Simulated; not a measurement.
# Charge state 0 of I_N in GaN (F-43m)

Wanted: the geometry of I_N at charge 0 in GaN (F-43m), and the states that it brings. We take a cell of 54 host atoms with 1 N taken out and 1 I put in.

Main program and level: unnamed code; plane-wave PAW DFT, r2SCAN; relaxation and single points of a defect supercell.

### 1. Set-up

The cell holds 54 atoms: 27 Ga, 26 N and 1 I. Cell: a = 9.542 Å, b = 9.542 Å, c = 9.542 Å, α = 60.0°, β = 60.0°, γ = 60.0°. It derives from GaN (space group F-43m). Nearest the centre at fractional (0.417, 0.417, 0.417): I28 at 0.00 Å, Ga29 at 1.95 Å, Ga45 at 1.95 Å, Ga33 at 1.95 Å, Ga27 at 1.95 Å, N46 at 3.18 Å, N34 at 3.18 Å, N16 at 3.18 Å.

As a file:

```xyz
54
Lattice="0.0000 6.7473 6.7473 6.7473 0.0000 6.7473 6.7473 6.7473 0.0000" Properties=species:S:1:pos:R:3 pbc="T T T"
Ga    0.0000    0.0000    0.0000
N     1.1245    1.1245    1.1245
Ga    2.2491    2.2491    0.0000
N     3.3736    3.3736    1.1245
Ga    4.4982    4.4982    0.0000
N     5.6227    5.6227    1.1245
Ga    2.2491    0.0000    2.2491
N     3.3736    1.1245    3.3736
Ga    4.4982    2.2491    2.2491
N     5.6227    3.3736    3.3736
Ga    6.7473    4.4982    2.2491
N     7.8718    5.6227    3.3736
Ga    4.4982    0.0000    4.4982
N     5.6227    1.1245    5.6227
Ga    6.7473    2.2491    4.4982
N     7.8718    3.3736    5.6227
Ga    8.9964    4.4982    4.4982
N    10.1209    5.6227    5.6227
Ga    0.0000    2.2491    2.2491
N     1.1245    3.3736    3.3736
Ga    2.2491    4.4982    2.2491
N     3.3736    5.6227    3.3736
Ga    4.4982    6.7473    2.2491
N     5.6227    7.8718    3.3736
Ga    2.2491    2.2491    4.4982
N     3.3736    3.3736    5.6227
Ga    4.4982    4.4982    4.4982
I     5.6227    5.6227    5.6227
Ga    6.7473    6.7473    4.4982
N     7.8718    7.8718    5.6227
Ga    4.4982    2.2491    6.7473
N     5.6227    3.3736    7.8718
Ga    6.7473    4.4982    6.7473
N     7.8718    5.6227    7.8718
Ga    8.9964    6.7473    6.7473
N    10.1209    7.8718    7.8718
Ga    0.0000    4.4982    4.4982
N     1.1245    5.6227    5.6227
Ga    2.2491    6.7473    4.4982
N     3.3736    7.8718    5.6227
Ga    4.4982    8.9964    4.4982
N     5.6227   10.1209    5.6227
Ga    2.2491    4.4982    6.7473
N     3.3736    5.6227    7.8718
Ga    4.4982    6.7473    6.7473
N     5.6227    7.8718    7.8718
Ga    6.7473    8.9964    6.7473
N     7.8718   10.1209    7.8718
Ga    4.4982    4.4982    8.9964
N     5.6227    5.6227   10.1209
Ga    6.7473    6.7473    8.9964
N     7.8718    7.8718   10.1209
Ga    8.9964    8.9964    8.9964
N    10.1209   10.1209   10.1209
```

Known beforehand: the electronic dielectric constant, 6.00, and the static one, 10.56, computed on the host (DFPT, PBEsol, on the r2SCAN cell), and a cell off the functional's own equilibrium shifts the ionic part.

The cell's shortest repeat is 9.5 Å.

The run is spin-polarised, with the moment locked to 2 μB.

### 2. Relaxation, r2SCAN

Random displacements of about 0.05 Å break the site symmetry at the start, so that the relaxation can reach a distorted minimum if there is one. Forces are taken on a 2×2×2 shifted mesh. The moment is locked at 2 μB to get this spin state; other moments, where tried, are runs of their own.

Input file q0_M2.relax/input.yaml:

```yaml
crystal:
  lattice:
    - [0.0, 6.74729083, 6.74729083]
    - [6.74729083, 0.0, 6.74729083]
    - [6.74729083, 6.74729083, 0.0]
  atoms:
    - { symbol: Ga, position: [0.0, 0.0, 0.0] }
    - { symbol: "N", position: [0.08333333, 0.08333333, 0.08333333] }
    - { symbol: Ga, position: [0.0, 0.0, 0.33333333] }
    - { symbol: "N", position: [0.08333333, 0.08333333, 0.41666667] }
    - { symbol: Ga, position: [0.0, 0.0, 0.66666667] }
    - { symbol: "N", position: [0.08333333, 0.08333333, 0.75] }
    - { symbol: Ga, position: [0.0, 0.33333333, 0.0] }
    - { symbol: "N", position: [0.08333333, 0.41666667, 0.08333333] }
    - { symbol: Ga, position: [0.0, 0.33333333, 0.33333333] }
    - { symbol: "N", position: [0.08333333, 0.41666667, 0.41666667] }
    - { symbol: Ga, position: [0.0, 0.33333333, 0.66666667] }
    - { symbol: "N", position: [0.08333333, 0.41666667, 0.75] }
    - { symbol: Ga, position: [0.0, 0.66666667, 0.0] }
    - { symbol: "N", position: [0.08333333, 0.75, 0.08333333] }
    - { symbol: Ga, position: [0.0, 0.66666667, 0.33333333] }
    - { symbol: "N", position: [0.08333333, 0.75, 0.41666667] }
    - { symbol: Ga, position: [0.0, 0.66666667, 0.66666667] }
    - { symbol: "N", position: [0.08333333, 0.75, 0.75] }
    - { symbol: Ga, position: [0.33333333, 0.0, 0.0] }
    - { symbol: "N", position: [0.41666667, 0.08333333, 0.08333333] }
    - { symbol: Ga, position: [0.33333333, 0.0, 0.33333333] }
    - { symbol: "N", position: [0.41666667, 0.08333333, 0.41666667] }
    - { symbol: Ga, position: [0.33333333, 0.0, 0.66666667] }
    - { symbol: "N", position: [0.41666667, 0.08333333, 0.75] }
    - { symbol: Ga, position: [0.33333333, 0.33333333, 0.0] }
    - { symbol: "N", position: [0.41666667, 0.41666667, 0.08333333] }
    - { symbol: Ga, position: [0.33333333, 0.33333333, 0.33333333] }
    - { symbol: I, position: [0.41666667, 0.41666667, 0.41666667] }
    - { symbol: Ga, position: [0.33333333, 0.33333333, 0.66666667] }
    - { symbol: "N", position: [0.41666667, 0.41666667, 0.75] }
    - { symbol: Ga, position: [0.33333333, 0.66666667, 0.0] }
    - { symbol: "N", position: [0.41666667, 0.75, 0.08333333] }
    - { symbol: Ga, position: [0.33333333, 0.66666667, 0.33333333] }
    - { symbol: "N", position: [0.41666667, 0.75, 0.41666667] }
    - { symbol: Ga, position: [0.33333333, 0.66666667, 0.66666667] }
    - { symbol: "N", position: [0.41666667, 0.75, 0.75] }
    - { symbol: Ga, position: [0.66666667, 0.0, 0.0] }
    - { symbol: "N", position: [0.75, 0.08333333, 0.08333333] }
    - { symbol: Ga, position: [0.66666667, 0.0, 0.33333333] }
    - { symbol: "N", position: [0.75, 0.08333333, 0.41666667] }
    - { symbol: Ga, position: [0.66666667, 0.0, 0.66666667] }
    - { symbol: "N", position: [0.75, 0.08333333, 0.75] }
    - { symbol: Ga, position: [0.66666667, 0.33333333, 0.0] }
    - { symbol: "N", position: [0.75, 0.41666667, 0.08333333] }
    - { symbol: Ga, position: [0.66666667, 0.33333333, 0.33333333] }
    - { symbol: "N", position: [0.75, 0.41666667, 0.41666667] }
    - { symbol: Ga, position: [0.66666667, 0.33333333, 0.66666667] }
    - { symbol: "N", position: [0.75, 0.41666667, 0.75] }
    - { symbol: Ga, position: [0.66666667, 0.66666667, 0.0] }
    - { symbol: "N", position: [0.75, 0.75, 0.08333333] }
    - { symbol: Ga, position: [0.66666667, 0.66666667, 0.33333333] }
    - { symbol: "N", position: [0.75, 0.75, 0.41666667] }
    - { symbol: Ga, position: [0.66666667, 0.66666667, 0.66666667] }
    - { symbol: "N", position: [0.75, 0.75, 0.75] }
  host:
    repeats: [3, 3, 3]
    atoms:
      - { symbol: Ga, position: [0.0, 0.0, 0.0] }
      - { symbol: "N", position: [0.25, 0.25, 0.25] }
basis:
  ecutwfc: 500
  xc_grid: 2
hamiltonian:
  xc: r2scan
  pseudopotentials: { kind: paw, paw: { folder: soft_1 } }
kpoints:
  mp_grid: { grid: [2, 2, 2], shift: [0.5, 0.5, 0.5] }
magnetization:
  spin_polarized: true
  initial_magnetization: 2
  spin_locking: { lock_magnetization: hard }
scf:
  occupations: { method: fixed }
  max_iter: 80
output:
  forces: true
  charged_corrections:
    epsilon: 6.0
    static_epsilon: 10.56
    defect_position: [0.416667, 0.416667, 0.416667]
relax:
  f_tol: 0.02
  max_steps: 80
  random_displacement: { amplitude: 0.05, seed: 4701 }
checkpoint:
  write: "../q0_M2.relax.run"
  compress: false
  write_wavefunctions: true
  write_every: 100000
```

Launch:

```sh
$ dft run input.yaml --threads 4 --pin off --max-ram 15073MiB --backend cpu --events-out ev --progress --plain --runs-dir out
```

Numbers of over 12 decimals in the logs are rounded to 6 here.

Log:

```text
[... repeated set-up lines and file paths are left out, and long positions are rounded to six places ...]
Warning: This run holds its total moment fixed (magnetization.spin_locking.lock_magnetization: hard) and mixes its density by anderson or broyden (scf.mixing.algorithm, typed or taken by auto). [...]
Engine: dft, aarch64-unknown-linux-gnu
Pseudopotentials: kind: paw
Pseudopotential: Ga, paw, valence charge 13, recommended cutoff 500 eV (meta_gga), soft_1/Ga.paw
Pseudopotential: N, paw, valence charge 5, recommended cutoff 500 eV (meta_gga), soft_1/N.paw
Pseudopotential: I, paw, valence charge 17, recommended cutoff 500 eV (meta_gga), soft_1/I.paw
Functional definition: r2SCAN
  parameter k0 = 0.174
  parameter k1 = 0.065
  parameter a1 = 4.9479
  exchange = r2scan_x(k0 = k0, k1 = k1, a1 = a1)
  correlation = r2scan_c
Crystal: 54 atoms, lattice volume = 614.353 Å³
Basis set: ecut = 500 eV, 15593 PW (Γ), exchange–correlation on 144×144×144 points (8 copies of the dense FFT grid, shifted against one another)
Bands: 304, of which v1, the nominal top of the filled ones, is band 249 counted from 1 (248 counted from 0)
Symmetry: 1 space group operations
k-points: 4 of 8 (time reversal used)
Non-local potential: Ga, projectors of the file, l = 0: 2, l = 1: 2, l = 2: 3, l = 3: 1
Non-local potential: N, projectors of the file, l = 0: 2, l = 1: 2, l = 2: 1
Non-local potential: I, projectors of the file, l = 0: 2, l = 1: 2, l = 2: 2, l = 3: 1
PAW form: soft (Blöchl's): semilocal exchange-correlation on the pseudo side does not see the compensation charge
PAW frozen core: Ga, regenerated for the run's functional (the file was generated under x = pbe(κ = 0.804, μ = 0.219515), c = pbe(β = 0.066725))
PAW frozen core: N, regenerated for the run's functional (the file was generated under x = pbe(κ = 0.804, μ = 0.219515), c = pbe(β = 0.066725))
PAW frozen core: I, regenerated for the run's functional (the file was generated under x = pbe(κ = 0.804, μ = 0.219515), c = pbe(β = 0.066725))
PAW one-centre angular grid: Ga, 590 points (default); XC on 160 Gauss nodes
PAW one-centre angular grid: N, 302 points (default); XC on 160 Gauss nodes
PAW one-centre angular grid: I, 590 points (default); XC on 160 Gauss nodes
Initial density: superposition of atomic densities (chi_scale 0.1, normalization cell, long waves kept (reshape's long-wave potential 0.13 eV rms))
Starting moments: Σ|m| = 2 μB on 54 of 54 sites
Initial wavefunctions: pseudopotential atomic-orbital guess
Functional: x = r2scan, c = r2scan; τ floored in thin density (d = 2e-4 eV/Å³)
SCF iter   1: F=—  HF=-119891.092152 eV  |F-HF|=—  |Δ(HF+E_count)|=         —  Δρ=5.94e-2 (↑5.47e-2 ↓5.94e-2)  dr2=6.96e1  dr2_τ=1.93e0  dr2_m=8.75e-2  M=2.000 μB ∫|m|=2.009 μB  β_m=1.20  ethr=3.10e-3  ⟨swp⟩=5.0  Hψ=8464  notcnv=0  defer=406
preconditioner: auto → Resta (q_TF=auto, 2.634 Å⁻¹)  ε∞=4.4  [insulator: Δε(μ)=0.102 eV  Ē_g=17.969 eV  n_scr=180 (ndim 8)  ℏωp=33.1 eV  f_vac=0.000  ε∞_Penn≈4.4]
spin=Collinear: Resta preconditioning applied to the charge; magnetization (m = ρ↑ − ρ↓) channel mixes plain (no charge-response kernel on spin).
SCF iter   2: F=—  HF=-119880.108125 eV  |F-HF|=—  |Δ(HF+E_count)|=    1.10e1  Δρ=3.63e-2 (↑3.63e-2 ↓3.54e-2)  dr2=2.41e1  dr2_τ=1.00e-1  dr2_m=2.91e-3  M=2.000 μB ∫|m|=2.049 μB  β_m=1.20  ethr=3.10e-3  ⟨swp⟩=3.0  Hψ=3999  notcnv=0  defer=409  κ⁻¹=1.0e0(r=1)
SCF iter   3: F=—  HF=-119878.268203 eV  |F-HF|=—  |Δ(HF+E_count)|=    1.84e0  Δρ=1.72e-2 (↑1.72e-2 ↓1.72e-2)  dr2=3.87e0  dr2_τ=2.40e-2  dr2_m=1.78e-2  M=2.000 μB ∫|m|=2.072 μB  β_m=1.20  ethr=3.10e-3  ⟨swp⟩=3.4  Hψ=3792  notcnv=0  defer=417  κ⁻¹=7.9e-2(r=2)
SCF iter   4: F=—  HF=-119878.303645 eV  |F-HF|=—  |Δ(HF+E_count)|=   3.54e-2  Δρ=1.09e-2 (↑1.09e-2 ↓1.08e-2)  dr2=1.67e0  dr2_τ=1.23e-2  dr2_m=1.92e-3  M=2.000 μB ∫|m|=2.068 μB  β_m=1.20  ethr=7.78e-4  ⟨swp⟩=2.9  Hψ=4006  notcnv=0  defer=423  κ⁻¹=1.2e-2(r=3)
SCF iter   5: F=—  HF=-119878.222334 eV  |F-HF|=—  |Δ(HF+E_count)|=   8.13e-2  Δρ=2.37e-3 (↑2.37e-3 ↓2.20e-3)  dr2=7.28e-2  dr2_τ=6.67e-4  dr2_m=5.44e-3  M=2.000 μB ∫|m|=2.074 μB  β_m=1.20  ethr=3.35e-4  ⟨swp⟩=3.5  Hψ=4040  notcnv=0  defer=424  κ⁻¹=1.4e-3(r=4)
SCF iter   6: F=—  HF=-119878.258598 eV  |F-HF|=—  |Δ(HF+E_count)|=   3.63e-2  Δρ=1.86e-3 (↑1.75e-3 ↓1.86e-3)  dr2=3.68e-2  dr2_τ=2.38e-4  dr2_m=2.82e-4  M=2.000 μB ∫|m|=2.061 μB  β_m=1.20  ethr=1.46e-5  ⟨swp⟩=3.6  Hψ=4284  notcnv=0  defer=424  κ⁻¹=3.5e-4(r=5)
SCF iter   7: F=—  HF=-119878.283460 eV  |F-HF|=—  |Δ(HF+E_count)|=   2.49e-2  Δρ=1.02e-3 (↑1.02e-3 ↓9.79e-4)  dr2=1.07e-2  dr2_τ=6.30e-5  dr2_m=1.57e-4  M=2.000 μB ∫|m|=2.057 μB  β_m=1.20  ethr=7.39e-6  ⟨swp⟩=3.8  Hψ=4036  notcnv=0  defer=424  κ⁻¹=1.2e-4(r=6)
SCF iter   8: F=—  HF=-119878.290519 eV  |F-HF|=—  |Δ(HF+E_count)|=   7.06e-3  Δρ=2.77e-4 (↑2.77e-4 ↓2.67e-4)  dr2=1.17e-3  dr2_τ=6.89e-6  dr2_m=3.62e-5  M=2.000 μB ∫|m|=2.057 μB  β_m=1.20  ethr=2.15e-6  ⟨swp⟩=2.4  Hψ=4004  notcnv=0  defer=424  κ⁻¹=3.0e-5(r=7)
SCF iter   9: F=—  HF=-119878.290446 eV  |F-HF|=—  |Δ(HF+E_count)|=   7.25e-5  Δρ=1.27e-4 (↑1.20e-4 ↓1.27e-4)  dr2=2.18e-4  dr2_τ=1.53e-6  dr2_m=3.36e-6  M=2.000 μB ∫|m|=2.058 μB  β_m=1.20  ethr=2.35e-7  ⟨swp⟩=2.6  Hψ=4485  notcnv=0  defer=424  κ⁻¹=5.9e-6(r=8)
[...]
relax step   9: F+E_penalty+E_count = -119895.78433462 eV  Δ(F+E_penalty+E_count) = +9.848e-3 eV  max|allowed force component| = 4.154e-1 eV/Å  Δτ_max = 0.0983 Å  (7 SCF iters, dr2 threshold 1.00e-4 eV, rejected (line search))
relax step  10: F+E_penalty+E_count = -119895.83274604 eV  Δ(F+E_penalty+E_count) = -3.856e-2 eV  max|allowed force component| = 2.606e-1 eV/Å  Δτ_max = 0.0491 Å  (11 SCF iters, accepted)
relax step  11: F+E_penalty+E_count = -119895.84401095 eV  Δ(F+E_penalty+E_count) = -1.126e-2 eV  max|allowed force component| = 6.532e-2 eV/Å  Δτ_max = 0.0206 Å  (6 SCF iters, dr2 threshold 2.93e-5 eV, accepted)
relax step  12: F+E_penalty+E_count = -119895.84573762 eV  Δ(F+E_penalty+E_count) = -1.727e-3 eV  max|allowed force component| = 2.010e-2 eV/Å  Δτ_max = 0.0094 Å  (8 SCF iters, accepted)
[...]
relax step  13: F+E_penalty+E_count = -119895.84589760 eV  Δ(F+E_penalty+E_count) = -1.600e-4 eV  max|allowed force component| = 9.911e-3 eV/Å  Δτ_max = 0.0023 Å  (7 SCF iters, accepted)
NSCF: frozen V_eff on 4 k-points
the band table was solved once a step of the walk had ended and its energy, with any forces and stress, was formed, with the checks that follow a solve (9505 applications of the Hamiltonian). They found nothing against the state; [...]
iter 1 solved again at ethr=2.96e-12 eV; its pass at ethr=3.10e-3 eV (dr2=1.47e-8 eV) is discarded
SCF iter   1: F=—  HF=-119895.845898 eV  |F-HF|=—  |Δ(HF+E_count)|=         —  Δρ=8.57e-7 (↑8.57e-7 ↓8.25e-7)  dr2=1.47e-8  dr2_τ=6.94e-11  dr2_m=3.44e-10  M=2.000 μB ∫|m|=2.164 μB  β_m=1.20  ethr=2.96e-12  ⟨swp⟩=2.2  Hψ=8716  notcnv=0
SCF iter   2: F=-119895.845898 eV  HF=-119895.845898 eV  |F-HF|=7.80e-9  |Δ(HF+E_count)|=   8.34e-9  Δρ=5.82e-7 (↑5.74e-7 ↓5.82e-7)  dr2=7.81e-9  dr2_τ=3.10e-11  dr2_m=1.57e-11  M=2.000 μB ∫|m|=2.164 μB  ethr=2.96e-12  ⟨swp⟩=2.5  Hψ=4464  notcnv=0
SCF 14 converged in 2 iterations: F = -119895.845898 eV  dr2 = 7.81e-9
NSCF: frozen V_eff on 4 k-points
the band table was solved once a step of the walk had ended and its energy, with any forces and stress, was formed, with the checks that follow a solve (7268 applications of the Hamiltonian). They found nothing against the state; [...]
SCF converged after 2 iterations
Stability not checked: this state was not tested for a lower state beside it, because the mixer in use, unlike msr1, does not test its closes by its own steps (another_mixer; see scf.mixing.algorithm and scf.lower_state_search)
Magnetization: 2.0000 μB (250.0000 up, 248.0000 down)
Absolute magnetization: 2.1757 μB (∫|ρ↑−ρ↓|, with the PAW one-centre terms)
Spin contamination: 0.0071 ħ² per cell (⟨S²⟩ above its minimum at these occupations)
Per-site moments (μB) at R_I (Å): [(0.00164736, 0.797590), (0.043516, 0.795876), (0.00740891, 0.795464), [... 51 left out ...]
Free energy (F): -119895.845898 eV
Harris-Foulkes:  -119895.845898 eV  (|F-HF|=7.80e-9)
Internal energy: -119895.845898 eV  (E = F + TS)
E sigma→0 (E₀):  -119895.845898 eV
Fermi energy:    12.870537 (↑ 12.995774, ↓ 10.021444) eV
--- Per-component energies (eV) ---
  E_band       = -493.167869
  E_kinetic    = 6563.436446
  E_local      = -39144.594033  (includes V_loc(G=0)·N_el)
  E_nonlocal   = -1348.515745
  E_hartree    = 24792.492854
  E_xc         = -3186.278145
  E_vxc        = -3838.881020  (∫ρ·V_xc dr)
  E_paw        = -62490.218225  (= ΣΔE_a)
  E_vpaw       = -12518.771077  (= ΣTr[D̂ρ^β])
  E_aug_tail   = -0.000049  (compensation charges beyond the density's cutoff)
  E_vtau       = 209.171719  (kinetic-family band-sum trace: ∫τ·v_τ [+ j·A + Jᵃ·Aᵃ] dr)
  E_ewald      = -45063.840642
  E_core_change = -18.328359  (= ΣΔE_core)
  E_smearing   = -0.000000  (= −TS)
  E_closure    = 0.000000  (closes the sum)
  Σ components = -119895.845898   (vs F -119895.845898, Δ=0.00e0)
--- Forces (eV/Å), atoms counted from 1 ---
  atom   1  Ga     0.00187826     0.00063825    -0.00149640
  atom   2  N      0.00053375     0.00259482     0.00222117
  [... 9 atoms left out ...]
  atom  12  N      0.00239875     0.00017478    -0.00150990
  [... 3 atoms left out ...]
  atom  16  N      0.00039265    -0.00157378     0.00008337
  [... 10 atoms left out ...]
  atom  27  Ga    -0.00059280    -0.00443882    -0.00204927
  atom  28  I     -0.00083699     0.00289825     0.00990795
  atom  29  Ga    -0.00074045     0.00036843     0.00518992
  atom  30  N     -0.00249992    -0.00044782     0.00211309
  [... 2 atoms left out ...]
  atom  33  Ga     0.00032871     0.00717626     0.00343052
  atom  34  N     -0.00282259    -0.00076283    -0.00007717
  [... 10 atoms left out ...]
  atom  45  Ga     0.00422503    -0.00466483    -0.00176258
  atom  46  N      0.00001344     0.00134965     0.00081005
  [... 8 atoms left out ...]
  max |Σ_I F_I| component: 1.47e-3 eV/Å
--- Band table (eV; the first three rows and the last of 8) ---
  k-point 0 ↑: bands = ["-36.1652", "-36.1537", "-36.1288", "-36.1264", [... 296 left out ...] "19.7093", "19.9881", "20.0988", "20.3223"]
  k-point 1 ↑: bands = ["-36.1652", "-36.1537", "-36.1288", "-36.1264", [... 296 left out ...] "19.3768", "19.6823", "19.7487", "19.8798"]
  [... further k-points left out ...]
--- Relaxed structure (13 steps of the walk, 11 accepted, 0 SCFs on fresh bases) ---
  F+E_penalty+E_count = -119895.84589760 eV   max|allowed force component| = 9.911e-3 eV/Å
  atoms:
    - { symbol: Ga, position: [-7.458344786102507e-5, -0.000390, -0.000129] }
    - { symbol: N, position: [0.087282, 0.079986, 0.080264] }
    [... 9 atoms left out ...]
    - { symbol: N, position: [0.077220, 0.417515, 0.755580] }
    [... 3 atoms left out ...]
    - { symbol: N, position: [0.077209, 0.755291, 0.417808] }
    [... 10 atoms left out ...]
    - { symbol: Ga, position: [0.301817, 0.304816, 0.305106] }
    - { symbol: I, position: [0.427081, 0.406286, 0.406682] }
    - { symbol: Ga, position: [0.313925, 0.316421, 0.723103] }
    - { symbol: N, position: [0.417081, 0.417496, 0.755610] }
    [... 2 atoms left out ...]
    - { symbol: Ga, position: [0.313928, 0.722742, 0.316707] }
    - { symbol: N, position: [0.417085, 0.755302, 0.417768] }
    [... 10 atoms left out ...]
    - { symbol: Ga, position: [0.755619, 0.304840, 0.305142] }
    - { symbol: N, position: [0.751722, 0.422138, 0.422418] }
    [... 8 atoms left out ...]
```

Run time: 26 min. Hardware: 4 threads of Arm Neoverse V2, shared host; peak memory 6.3 GiB.

The steps of the relaxation:

```tsv
step	energy less that of the first step (eV)	largest force component (eV/Å)
1	0.0000	13.3573
2	-10.6532	6.2676
3	-15.7937	2.4410
4	-17.2447	0.7886
5	-17.3591	0.3696
6	-17.4163	0.3726
7	-17.1098	1.0618
8	-17.5033	0.3966
9	-17.4935	0.4154
10	-17.5419	0.2606
11	-17.5532	0.0653
12	-17.5549	0.0201
13	-17.5551	0.0099
```

Relaxation steps 7, 9 were tried and not accepted.

The atoms that moved most (Å, from the sites as typed, ahead of the random displacement, the mean shift of all atoms taken out):

```tsv
atom	dx	dy	dz	length
Ga27	-0.382	-0.407	-0.407	0.690
Ga45	-0.381	0.407	0.406	0.690
Ga29	0.268	0.246	-0.247	0.440
Ga33	0.267	-0.247	0.246	0.439
I28	-0.136	-0.001	-0.001	0.136
N46	0.077	0.047	0.047	0.102
N10	0.077	-0.047	-0.047	0.102
N40	-0.032	0.045	-0.071	0.090
```

The largest force component ends at 0.0099 eV/Å, within the tolerance of 0.02 eV/Å. The energy fell by 17.56 eV, counted from the randomly displaced start.

Neighbours of I28 at the end:

```tsv
atom	distance (Å)
Ga29	2.469
Ga33	2.469
Ga27	2.561
Ga45	2.563
N22	3.141
N26	3.142
N40	3.142
N44	3.143
```

(Continued in part 2 of 2.)

[Logs are printed without paths, hosts, clocks, repeated set-up lines and the standing remarks that a program may print on its own settings, such as how far it seeks lower states.]

[Hosts, paths, dates, database ids (printed as entryN), source tags and the programs' standing remarks are cut or masked in the printed files.]

[A defect's name tells the site on which it was built; relaxed atoms can leave that site.]

[For some hosts the program warned that the k-mesh of the response run may be too coarse for force constants and the static dielectric constant; such warnings are not shown here.]
